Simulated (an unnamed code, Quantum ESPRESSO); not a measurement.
# Mode couplings of NbC (Fm-3m) in a second program, part 2 of 2

Each step names its level of theory.

So far, highest frequency, solved or plainly interpolated (cm⁻¹): step 4 (phonons and couplings with ph.x: Fermi–Dirac smearing of …) 620. The relaxed cell has a = 4.485 Å (conventional setting).

## Step 5: Deformation potentials: PseudoDojo files, cutoff 1115.67 eV, Fermi–Dirac smearing of 0.1 eV (continued)

Mean over the q mesh without its centre; few wavevectors enter, so none of the widths can be taken as converged. The coupling constant λ, lambda by Gaussian width:

```
Gaussian width (eV)  coupling constant λ, lambda
              0.050                        0.528
              0.100                         1.01
              0.200                         1.33
              0.300                         1.93
              0.400                         2.10
```

Among the solved wavevectors the lowest mode, translations apart, is 113 cm⁻¹, so these are real on this k mesh.

## Step 6: Ground state with pw.x

This step: DFT PBE, scalar-relativistic, plane waves, PseudoDojo norm-conserving pseudopotentials (Quantum ESPRESSO 7.5).

pw.in reads:

```
 &control
    calculation='scf',
    prefix='x',
    outdir='./tmp',
    pseudo_dir='./pseudo',
    tprnfor=.true.,
    tstress=.true.,
 /
 &system
    ibrav=0,
    nat=2,
    ntyp=2,
    ecutwfc=82.0,
    ecutrho=328.0,
    occupations='smearing',
    smearing='fd',
    degauss=0.00734986,
    nbnd=18,
 /
 &electrons
    conv_thr=1.0d-11,
    mixing_beta=0.5,
 /
ATOMIC_SPECIES
 Nb     92.9064  Nb.upf
 C      12.0110  C.upf
CELL_PARAMETERS angstrom
     0.000000000    2.242718714    2.242718714
     2.242718714    0.000000000    2.242718714
     2.242718714    2.242718714    0.000000000
ATOMIC_POSITIONS crystal
 Nb     0.000000000   0.000000000   0.000000000
 C      0.500000000   0.500000000   0.500000000
K_POINTS automatic
 8 8 8 0 0 0
```

Launch:

```bash
$ OMP_NUM_THREADS=1 mpirun -n 4 pw.x -nk 4 -in pw.in > pw.x.log
```

Numbers from this step:

```yaml
pressure: 0.254 GPa
```

With these potentials, mesh and smearing the cell is at 0.25 GPa.

## Step 7: Phonons and couplings with ph.x: Fermi–Dirac smearing of 0.1 eV (run 2)

ph.in reads:

```
phonons and couplings
 &inputph
    prefix='x',
    outdir='./tmp',
    tr2_ph=1.0d-15,
    fildyn='x.dyn',
    fildvscf='dvscf',
    ldisp=.true.,
    nq1=2,
    nq2=2,
    nq3=2,
    electron_phonon='simple',
    el_ph_ngauss=0,
    el_ph_sigma=0.00734986,
    el_ph_nsigma=4,
    alpha_mix(1)=0.5,
    amass(1)=92.9064,
    amass(2)=12.011,
 /
```

Launch:

```bash
$ OMP_NUM_THREADS=1 mpirun -n 4 ph.x -nk 4 -in ph.in > ph.x.log
```

This step gave:

```yaml
omega_log_against_width: 24.64, 21.43, 20.19, 20.11 meV, at widths 0.1 to 0.4 eV
```

As ph.x prints them, no sum rule imposed; at the zone centre the sum is no linewidth. Double-delta sums:

```
q1   q2   q3  star  mode  omega (meV)  lambda_q, sigma 0.1 eV  lambda_q, sigma 0.2 eV  lambda_q, sigma 0.3 eV  lambda_q, sigma 0.4 eV  half width at sigma 0.2 (meV)
 0    0    0     1     1       0.7836                       0                       0                       0                       0                        4.14e-5
 0    0    0     1     2       0.7836                       0                       0                       0                       0                        4.14e-5
 0    0    0     1     3       0.7836                       0                       0                       0                       0                        4.14e-5
 0    0    0     1     4        63.76                       0                  0.0163                  0.0568                  0.0651                        0.07448
 0    0    0     1     5        63.76                       0                  0.0163                  0.0568                  0.0651                        0.07448
 0    0    0     1     6        63.76                       0                  0.0163                  0.0568                  0.0651                        0.07448
 0    0  0.5     4     1        14.01                  0.3167                  0.5649                  0.8862                  0.9673                         0.1244
 0    0  0.5     4     2        14.01                  0.3167                  0.5649                  0.8862                  0.9673                         0.1244
 0    0  0.5     4     3        24.52                  0.4569                  0.6282                   1.031                   1.165                         0.4235
 0    0  0.5     4     4        72.39                  0.0432                   0.038                  0.0472                   0.051                         0.2232
 0    0  0.5     4     5        72.39                  0.0432                   0.038                  0.0472                   0.051                         0.2232
 0    0  0.5     4     6        81.64                  0.0032                  0.0362                  0.0777                  0.0935                         0.2705
 0  0.5  0.5     3     1        24.35                  0.1165                  0.1161                  0.1224                  0.1233                        0.07725
 0  0.5  0.5     3     2        24.35                  0.1165                  0.1161                  0.1224                  0.1233                        0.07725
 0  0.5  0.5     3     3        28.33                  0.2261                  0.1506                  0.1067                  0.0785                         0.1356
 0  0.5  0.5     3     4        66.55                  0.0854                   0.071                  0.0577                  0.0617                         0.3527
 0  0.5  0.5     3     5        66.55                  0.0854                   0.071                  0.0577                  0.0617                         0.3527
 0  0.5  0.5     3     6        71.19                  0.1434                  0.0889                  0.0574                  0.0425                         0.5055
```

Mean over the q mesh without its centre; few wavevectors enter, so none of the widths can be taken as converged. Coupling constant λ, lambda against Gaussian width:

```
Gaussian width (eV)  coupling constant λ, lambda
              0.100                         1.01
              0.200                         1.33
              0.300                         1.93
              0.400                         2.09
```

λ runs from 1.01 at 0.1 eV to 2.09 at 0.4 eV.

## Step 8: Results

- phonon run of the rows without a label of their own: PBE, q 2×2×2, k 8×8×8
- coupling λ by Gaussian sums at 0.2 eV, Quantum ESPRESSO, GBRV, cutoff 707 eV, q 3×3×3, k 12×12×12: 2.10
- coupling λ by Gaussian sums at 0.2 eV, the unnamed code, PseudoDojo, cutoff 1116 eV, q 2×2×2, k 8×8×8: 1.33
- coupling λ by Gaussian sums at 0.2 eV, Quantum ESPRESSO, PseudoDojo, cutoff 1116 eV, q 2×2×2, k 8×8×8: 1.33

What this shows: Under gradient-corrected functionals ph.x can misplace modes where the density is low; no frozen-phonon run checks these frequencies. With the same potentials, cutoff and meshes the two programs' mean λ differ by under 0.1 % over the four widths. In the last run that gave them, λ from the Gaussian sums still varies by a factor of 2.1 between widths of 0.1 and 0.4 eV; these sums hold few wavevectors and leave out the zone centre.

[Logs are printed without paths, hosts, clocks, repeated set-up lines and the standing remarks that a program may print on its own settings, such as how far it seeks lower states.]

[Hosts, paths, dates, database ids (printed as entryN), source tags and the programs' standing remarks are cut or masked in the printed files.]
